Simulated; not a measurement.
# Where V_C-H puts its levels in the gap of MgB2C2 (Pnnm)

Wanted: the transition levels of a complex in MgB2C2 (Pnnm), from a cell of 80 host atoms with 1 C taken out and 1 H put in.

Calculated with an electronic-structure code; place-levels on PBEsol runs: charge-transition levels and formation energies with image-charge correction and potential alignment at the atomic sites.

Most raw output is cut from this account.

## (1) The structure

The cell holds 80 atoms: 16 Mg, 32 B, 31 C and 1 H. Cell: a = 8.529 Å, b = 8.529 Å, c = 11.064 Å, α = 90.0°, β = 90.0°, γ = 65.6°. It derives from MgB2C2 (space group Pnnm). Nearest the centre at fractional (0.497, 0.283, 0.625): H80 at 0.13 Å, B45 at 1.57 Å, B71 at 1.59 Å, B52 at 1.59 Å, Mg63 at 2.32 Å, Mg44 at 2.32 Å, Mg42 at 2.40 Å, C76 at 2.72 Å.

Structure file:

Known beforehand: the electronic dielectric constant, (10.49, 6.47, 9.37), and the static one, (15.98, 10.31, 13.23), computed on the host (DFPT, PBEsol).

The cell's shortest repeat is 8.5 Å.

## (2) The runs of each charge state

Levels follow from differences of total energies between charge states, each relaxed by itself.

The atoms start from small random displacements, which break the site symmetry. Forces are taken at the zone centre alone. The cell holds 1 electron fewer than the neutral one, with a uniform background that keeps it neutral on the whole.

One of the inputs; charge, spin and start change from state to state.

Contents of qp1.relax/input.yaml:

```yaml
crystal:
  lattice:
    - [4.61704896, 7.1710112, 0.0]
    - [-4.61704896, 7.1710112, 0.0]
    - [0.0, 0.0, 2.76589616]
  atoms:
    - { symbol: Mg, position: [0.0, 0.5, 0.5] }
    - { symbol: Mg, position: [0.5, 0.0, 0.5] }
    - { symbol: Mg, position: [0.0, 0.0, 0.0] }
    - { symbol: Mg, position: [0.5, 0.5, 0.0] }
    - { symbol: B, position: [0.30686491, 0.42274145, 0.5] }
    - { symbol: B, position: [0.80686491, 0.92274145, 0.5] }
    - { symbol: B, position: [0.19313509, 0.07725855, 0.5] }
    - { symbol: B, position: [0.69313509, 0.57725855, 0.5] }
    - { symbol: B, position: [0.42274145, 0.80686491, 0.0] }
    - { symbol: B, position: [0.92274145, 0.30686491, 0.0] }
    - { symbol: B, position: [0.07725855, 0.69313509, 0.0] }
    - { symbol: B, position: [0.57725855, 0.19313509, 0.0] }
    - { symbol: C, position: [0.00257364, 0.21824658, 0.5] }
    - { symbol: C, position: [0.50257364, 0.71824658, 0.5] }
    - { symbol: C, position: [0.49742636, 0.28175342, 0.5] }
    - { symbol: C, position: [0.99742636, 0.78175342, 0.5] }
    - { symbol: C, position: [0.21824658, 0.50257364, 0.0] }
    - { symbol: C, position: [0.71824658, 0.00257364, 0.0] }
    - { symbol: C, position: [0.28175342, 0.99742636, 0.0] }
    - { symbol: C, position: [0.78175342, 0.49742636, 0.0] }
  supercell: [1, 1, 4]
  defects:
    - { vacancy: 54 }
    - { interstitial: { symbol: H, position: [0.512938, 0.270882, 0.625] } }
total_charge: 1
basis:
  ecutwfc: 420
  xc_grid: 2
hamiltonian:
  xc: pbesol
kpoints:
  mp_grid: { grid: [1, 1, 1] }
scf:
  occupations: { method: fixed }
  max_iter: 80
output:
  forces: true
  charged_corrections:
    epsilon: [10.49, 6.47, 9.37]
    static_epsilon: [15.98, 10.31, 13.23]
    defect_position: [0.497092, 0.282568, 0.625]
relax:
  f_tol: 0.02
  max_steps: 80
  random_displacement: { seed: 5002 }
checkpoint:
  write: "../qp1.relax.run"
  compress: false
  write_wavefunctions: true
  write_every: 100000
```

The run is started by

```sh
> dft run input.yaml --threads 4 --pin off --max-ram 6594MiB --backend cpu --events-out ev --progress --plain --runs-dir out
```

The run of this state that the levels use, under PBEsol:

Contents of qp1.point/input.yaml:

```yaml
crystal:
  checkpoint: "../qp1.relax.run"
  host: checkpoint
total_charge: 1
basis:
  ecutwfc: 420
  xc_grid: 2
hamiltonian:
  xc: pbesol
kpoints:
  mp_grid: { grid: [1, 1, 1] }
scf:
  occupations: { method: fixed }
  max_iter: 80
output:
  forces: true
  eigenvalues: true
  charged_corrections:
    epsilon: [10.49, 6.47, 9.37]
    static_epsilon: [15.98, 10.31, 13.23]
    defect_position: [0.497092, 0.282568, 0.625]
  eigenstates: { localisation: true }
  populations: true
  band_densities: [{ bands: [v1, v1] }, { bands: [c1, c1] }]
  write_density: true
  write_potential: true
  volumetric_format: npy
checkpoint:
  read: "../qp1.relax.run"
  write: "../qp1.point.run"
  compress: false
  write_wavefunctions: false
  write_every: 100000
```

Relaxations under PBEsol at the zone centre alone; times on 4 threads of Intel Xeon Platinum 8375C at 2.90GHz (Ice Lake), shared host:

```csv
charge,moment (μB),occupations,outcome,steps,largest displacement against the far atoms (Å),time
0,1,fixed,converged,23,1.69,2.1 min
+1,0,fixed,converged,15,1.69,39 s
+1,2,fixed,converged,16,0.93,86 s
+2,1,fixed,converged,11,0.57,62 s
+3,0,fixed,converged,11,0.41,28 s
+3,2,fixed,converged,18,0.57,86 s
+4,1,fixed,converged,10,0.42,49 s
```

Single points under PBEsol at the zone centre alone; times on 4 threads of Intel Xeon Platinum 8375C at 2.90GHz (Ice Lake), shared host:

```
charge  moment (μB)  occupations    outcome   time
     0            1        fixed  converged   11 s
    +1            0        fixed  converged  3.4 s
    +1            2        fixed  converged   12 s
    +2            1        fixed  converged   11 s
    +3            0        fixed  converged  2.7 s
    +3            2        fixed  converged   11 s
    +4            1        fixed  converged   12 s
```

Distances (Å) from the ideal centre to the nearest atoms after relaxation with PBEsol:

```
charge  moment (μB)      1.      2.      3.      4.       5.       6.
     0            1  B 1.56  H 1.60  B 1.78  B 1.83  Mg 2.30  Mg 2.31
    +1            0  B 1.58  H 1.59  B 1.79  B 1.80  Mg 2.32  Mg 2.32
    +1            2  H 0.84  B 1.61  B 1.93  B 1.98  Mg 2.35  Mg 2.36
    +2            1  H 0.57  B 1.72  B 1.78  B 1.97  Mg 2.34  Mg 2.37
    +3            0  H 0.41  B 1.75  B 1.85  B 2.00  Mg 2.37  Mg 2.38
    +3            2  H 0.57  B 1.72  B 1.77  B 1.97  Mg 2.33  Mg 2.36
    +4            1  H 0.40  B 1.74  B 1.86  B 2.01  Mg 2.36  Mg 2.37
```

## (3) Placing the levels, PBEsol

A charged cell interacts with its images and the background, and its potential has another zero than the host's. place-levels removes the first by a point-charge model, screened by the static dielectric constant since the ions have relaxed around the charge, and the second by comparing potentials at atoms far from the defect.

The host is a run of the defect-free crystal in the same cutoffs, grids and k-points, so that basis and sampling errors cancel in part in the differences. Chemical potentials are energies per atom of C (diamond) and H (H2 molecule), run with the same functional and cutoff. Carbon is taken as diamond, which semilocal functionals can put about 0.1 eV an atom over graphite.

Contents of levels.point.yaml:

```yaml
host:
  run: host.point.run
states: [q0_M1.point.run, qp1.point.run, qp1_M2.point.run, qp2_M1.point.run, qp3.point.run, qp3_M2.point.run, qp4_M1.point.run]
geometry_from:
  q0_M1.point.run: q0_M1.relax.run
  qp1.point.run: qp1.relax.run
  qp1_M2.point.run: qp1_M2.relax.run
  qp2_M1.point.run: qp2_M1.relax.run
  qp3.point.run: qp3.relax.run
  qp3_M2.point.run: qp3_M2.relax.run
  qp4_M1.point.run: qp4_M1.relax.run
  host.point.run: host.relax.run
chemical_potentials:
  C:
    energy: -246.667945
    dataset: <sha256 of the dataset>
  H:
    energy: -15.609288
    dataset: "<sha256 of the dataset>"
```

The run is started by

```sh
> dft place-levels levels.point.yaml -- --threads 4 --pin off --max-ram 6594MiB
```

Run time: 23 s. Hardware: 4 threads of Intel Xeon Platinum 8375C at 2.90GHz (Ice Lake), shared host.

Under PBEsol the gap is 1.29 eV, (+4/+3) -0.07 (outside the gap) (with band filling), (+3/+2) -0.15 (outside the gap), (+2/+1) -0.42 (outside the gap), (+1/0) 0.88 eV.

Levels between the charges placed, in eV above the valence top:

```
        gap (eV)  (+4/+3)  (+3/+2)  (+2/+1)  (+1/0)
PBEsol      1.29    -0.07    -0.15    -0.42    0.88
```

Corrections by state:

```
charge  moment (μB)  image terms and alignment (eV)  band filling (eV)                                  ε used  over the lowest of its charge, as the program ranks them, band filling apart (eV)
    +4          1.0                           1.205             -0.382  principal values (10.31, 13.23, 15.98)                                                                              0.000
    +3          0.0                           1.052                  -  principal values (10.31, 13.23, 15.98)                                                                              0.000
    +2          1.0                           0.395                  -  principal values (10.31, 13.23, 15.98)                                                                              0.000
    +1          0.0                           0.078                  -  principal values (10.31, 13.23, 15.98)                                                                              0.000
     0          1.0                           0.000                  -                                       -                                                                              0.000
    +3          2.0                           0.452                  -  principal values (10.31, 13.23, 15.98)                                                                              0.240
    +1          2.0                           0.090                  -  principal values (10.31, 13.23, 15.98)                                                                              0.975
```

From the program's caveats on the states, each cut to its opening words:

- charge +4 (1 μB), +3, +2 (1 μB), +1, +3 (2 μB), +1 (2 μB): how wide its charge is, is not read beside other atoms or cores, and a band state would take no correction
- charge +4 (1 μB), +3, +2 (1 μB), +1, 0 (1 μB), +3 (2 μB), +1 (2 μB): its only k-point is the zone centre, where a defect's energies can be off by tenths of an eV or more
- charge +4 (1 μB): a band-filling correction moves a carrier to the host's band edge, which changes its energy by -0.382 eV
- charge +4 (1 μB): the far atoms show a dipole or second moment of the defect's charge, for which the correction takes or leaves out 0.224 eV: further moments aren't read, and [...]
- charge +4 (1 μB): its displacements don't fall off away from the defect: farther atoms stand 0.043 Å off the host's places
- charge +4 (1 μB), +3 (2 μB): flagged: stability check not made
- charge +3: the far atoms show a dipole or second moment of the defect's charge, for which the correction takes or leaves out 0.079 eV: further moments aren't read, and [...]
- charge +3: its displacements don't fall off away from the defect: farther atoms stand 0.033 Å off the host's places
- charge +2 (1 μB): its displacements don't fall off away from the defect: farther atoms stand 0.024 Å off the host's places
- charge +1: the far atoms show a dipole or second moment of the defect's charge, for which the correction takes or leaves out 0.094 eV: further moments aren't read, and [...]
- charge +1: its displacements don't fall off away from the defect: farther atoms stand 0.023 Å off the host's places
- charge 0 (1 μB): the far atoms show a dipole or second moment of the defect's charge, for which the correction takes or leaves out 0.112 eV: further moments aren't read, and [...]
- charge 0 (1 μB): its displacements don't fall off away from the defect: farther atoms stand 0.022 Å off the host's places
- charge +3 (2 μB): the far atoms show a dipole or second moment of the defect's charge, for which the correction takes or leaves out 0.179 eV: further moments aren't read, and [...]

Chemical potentials of the elements' reference phases, run alike. Formation energy by charge state (elemental references; gap 1.29 eV):

```csv
charge,at valence top (eV),at conduction bottom (eV),correction included (eV)
+4,3.26,8.43,0.82
+3,3.19,7.07,1.05
+2,3.04,5.62,0.40
+1,2.62,3.91,0.08
0,3.50,3.50,0.00
```

```csv
Fermi level (eV),lowest formation energy (eV)
0.00,2.62
0.12,2.74
0.23,2.85
0.35,2.97
0.47,3.09
0.59,3.21
0.71,3.32
0.82,3.44
0.94,3.50
1.06,3.50
1.17,3.50
1.29,3.50
```

## (4) Levels against the band edges, r2SCAN

r2SCAN on the same structure is run to see how far the result rests on the functional, though not on the errors that semilocal functionals share.

Contents of qp1.r2scan/input.yaml:

```yaml
crystal:
  checkpoint: "../qp1.relax.run"
  host: checkpoint
total_charge: 1
basis:
  ecutwfc: 500
  xc_grid: 2
hamiltonian:
  xc: r2scan
kpoints:
  mp_grid: { grid: [1, 1, 1] }
scf:
  occupations: { method: fermi_dirac, width: 0.01 }
  max_iter: 80
output:
  forces: true
  eigenvalues: true
  charged_corrections:
    epsilon: [10.49, 6.47, 9.37]
    static_epsilon: [15.98, 10.31, 13.23]
    defect_position: [0.497092, 0.282568, 0.625]
checkpoint:
  write: "../qp1.r2scan.run"
  compress: false
  write_wavefunctions: false
  write_every: 100000
```

It took 9.3 s on 4 threads; peak memory 1.3 GiB; 33 s of CPU time.

Contents of levels.r2scan.yaml:

```yaml
host:
  run: host.r2scan.run
states: [q0_M1.r2scan.run, qp1.r2scan.run, qp1_M2.r2scan.run, qp2_M1.r2scan.run, qp3.r2scan.run, qp3_M2.r2scan.run, qp4_M1.r2scan.run]
geometry_from:
  q0_M1.r2scan.run: q0_M1.relax.run
  qp1.r2scan.run: qp1.relax.run
  qp1_M2.r2scan.run: qp1_M2.relax.run
  qp2_M1.r2scan.run: qp2_M1.relax.run
  qp3.r2scan.run: qp3.relax.run
  qp3_M2.r2scan.run: qp3_M2.relax.run
  qp4_M1.r2scan.run: qp4_M1.relax.run
  host.r2scan.run: host.relax.run
chemical_potentials:
  C:
    energy: -251.555749
    dataset: <sha256 of the dataset>
  H:
    energy: -15.945667
    dataset: "<sha256 of the dataset>"
```

The run is started by

```sh
> dft place-levels levels.r2scan.yaml -- --threads 4 --pin off --max-ram 6594MiB
```

Run time: 40 s. Hardware: 4 threads.

Under r2SCAN the gap is 1.61 eV, (+4/+3) -0.10 (outside the gap) (with band filling), (+3/+2) -0.08 (outside the gap), (+2/+1) -0.22 (outside the gap), (+1/0) 0.98 eV; the stage before (PBEsol) gave a gap of 1.29 eV and levels within 0.20 eV of these.

## (5) place-levels, LDA

LDA on the same structure is run to see how far the result rests on the functional, though not on the errors that semilocal functionals share.

qp1.lda/input.yaml, as its differences from qp1.r2scan/input.yaml of step 4:

```diff
@@ -5,6 +5,6 @@
 basis:
-  ecutwfc: 500
+  ecutwfc: 420
   xc_grid: 2
 hamiltonian:
-  xc: r2scan
+  xc: lda
 kpoints:
@@ -22,3 +22,3 @@
 checkpoint:
-  write: "../qp1.r2scan.run"
+  write: "../qp1.lda.run"
   compress: false
```

Elapsed: 3.4 s, on 4 threads; peak memory 0.92 GiB; 12 s of CPU time.

Contents of levels.lda.yaml:

```yaml
host:
  run: host.lda.run
states: [q0_M1.lda.run, qp1.lda.run, qp1_M2.lda.run, qp2_M1.lda.run, qp3.lda.run, qp3_M2.lda.run, qp4_M1.lda.run]
geometry_from:
  q0_M1.lda.run: q0_M1.relax.run
  qp1.lda.run: qp1.relax.run
  qp1_M2.lda.run: qp1_M2.relax.run
  qp2_M1.lda.run: qp2_M1.relax.run
  qp3.lda.run: qp3.relax.run
  qp3_M2.lda.run: qp3_M2.relax.run
  qp4_M1.lda.run: qp4_M1.relax.run
  host.lda.run: host.relax.run
chemical_potentials:
  C:
    energy: -242.992617
    dataset: <sha256 of the dataset>
  H:
    energy: -15.478237
    dataset: "<sha256 of the dataset>"
```

The run is started by

```sh
> dft place-levels levels.lda.yaml -- --threads 4 --pin off --max-ram 6594MiB
```

Run time: 25 s. Hardware: 4 threads.

Under LDA the gap is 1.30 eV, (+4/+3) -0.08 (outside the gap) (with band filling), (+3/+2) -0.14 (outside the gap), (+2/+1) -0.23 (outside the gap), (+1/0) 0.88 eV; the stage before (r2SCAN) gave a gap of 1.61 eV and levels within 0.10 eV of these.

## (6) The ladder

Levels between neighbouring charges, in eV above each run's own valence top:

|  | gap (eV) | (+4/+3) | (+3/+2) | (+2/+1) | (+1/0) | CPU time a state at this stage (restarts are quicker than cold starts) |
| --- | --- | --- | --- | --- | --- | --- |
| PBEsol, zone centre alone | 1.29 | -0.07 | -0.15 | -0.42 | 0.88 | 33 s |
| r2SCAN on PBEsol structures, zone centre alone | 1.61 | -0.10 | -0.08 | -0.22 | 0.98 | 75 s |
| LDA on PBEsol structures, zone centre alone | 1.30 | -0.08 | -0.14 | -0.23 | 0.88 | 29 s |

## (7) Results

```json
{"gap of the host": "1.29 eV (PBEsol)", "level (plus 4/plus 3)": "0.07 eV below the valence top, not a change between lowest states (-0.45 eV above the valence top without the band-filling term)", "level (plus 3/plus 2)": "0.15 eV below the valence top, not a change between lowest states", "level (plus 2/plus 1)": "0.42 eV below the valence top, not a change between lowest states", "level (plus 1/0)": "0.88 eV above the valence top", "lowest of the charges placed, just above the valence top (0.02 eV)": "+1", "lowest of the charges placed, just below the conduction bottom (0.02 eV)": "0", "lowest formation energy at mid-gap of the charges run, elemental references": "3.27 eV"}
```

In words: Of the charges placed (0, +1, +2, +3 and +4), the lowest changes at 0.88 eV (+1/0) above the valence top, in a gap of 1.29 eV. Charges below 0 were not placed, so these runs say nothing of levels that involve them. States placed: +4 at 1 μB; +3 at 0 μB and 2 μB; +2 at 1 μB; +1 at 0 μB and 2 μB; 0 at 1 μB. Other spin states or structures, where not listed, weren't placed. The program finds carriers beyond a band edge of the host and adds a band-filling term at charge +4 (-0.38 eV); steps to such a charge show no bound level, and a defect level inside a band would be read the same way. H is taken at its element; compounds, which aren't counted here, bound the chemical potentials and would shift these formation energies. What this leaves open: sampling at the zone centre alone can move energies of charged and open-shell states by tenths of an eV or more in cells of this size; the images are only 8.5 Å apart; PBEsol makes the gap too small and tends to spread out bound carriers.

[Logs are printed without paths, hosts, clocks, repeated set-up lines and the standing remarks that a program may print on its own settings, such as how far it seeks lower states.]

[Hosts, paths, dates, database ids (printed as entryN), source tags and the programs' standing remarks are cut or masked in the printed files.]

[Where a table of states has a column of steps, it counts the stored structures, which are thinned; the runs took as many ionic steps or more.]

[A defect's name tells the site on which it was built; relaxed atoms can leave that site.]

[For some hosts the program warned that the k-mesh of the response run may be too coarse for force constants and the static dielectric constant; such warnings are not shown here.]
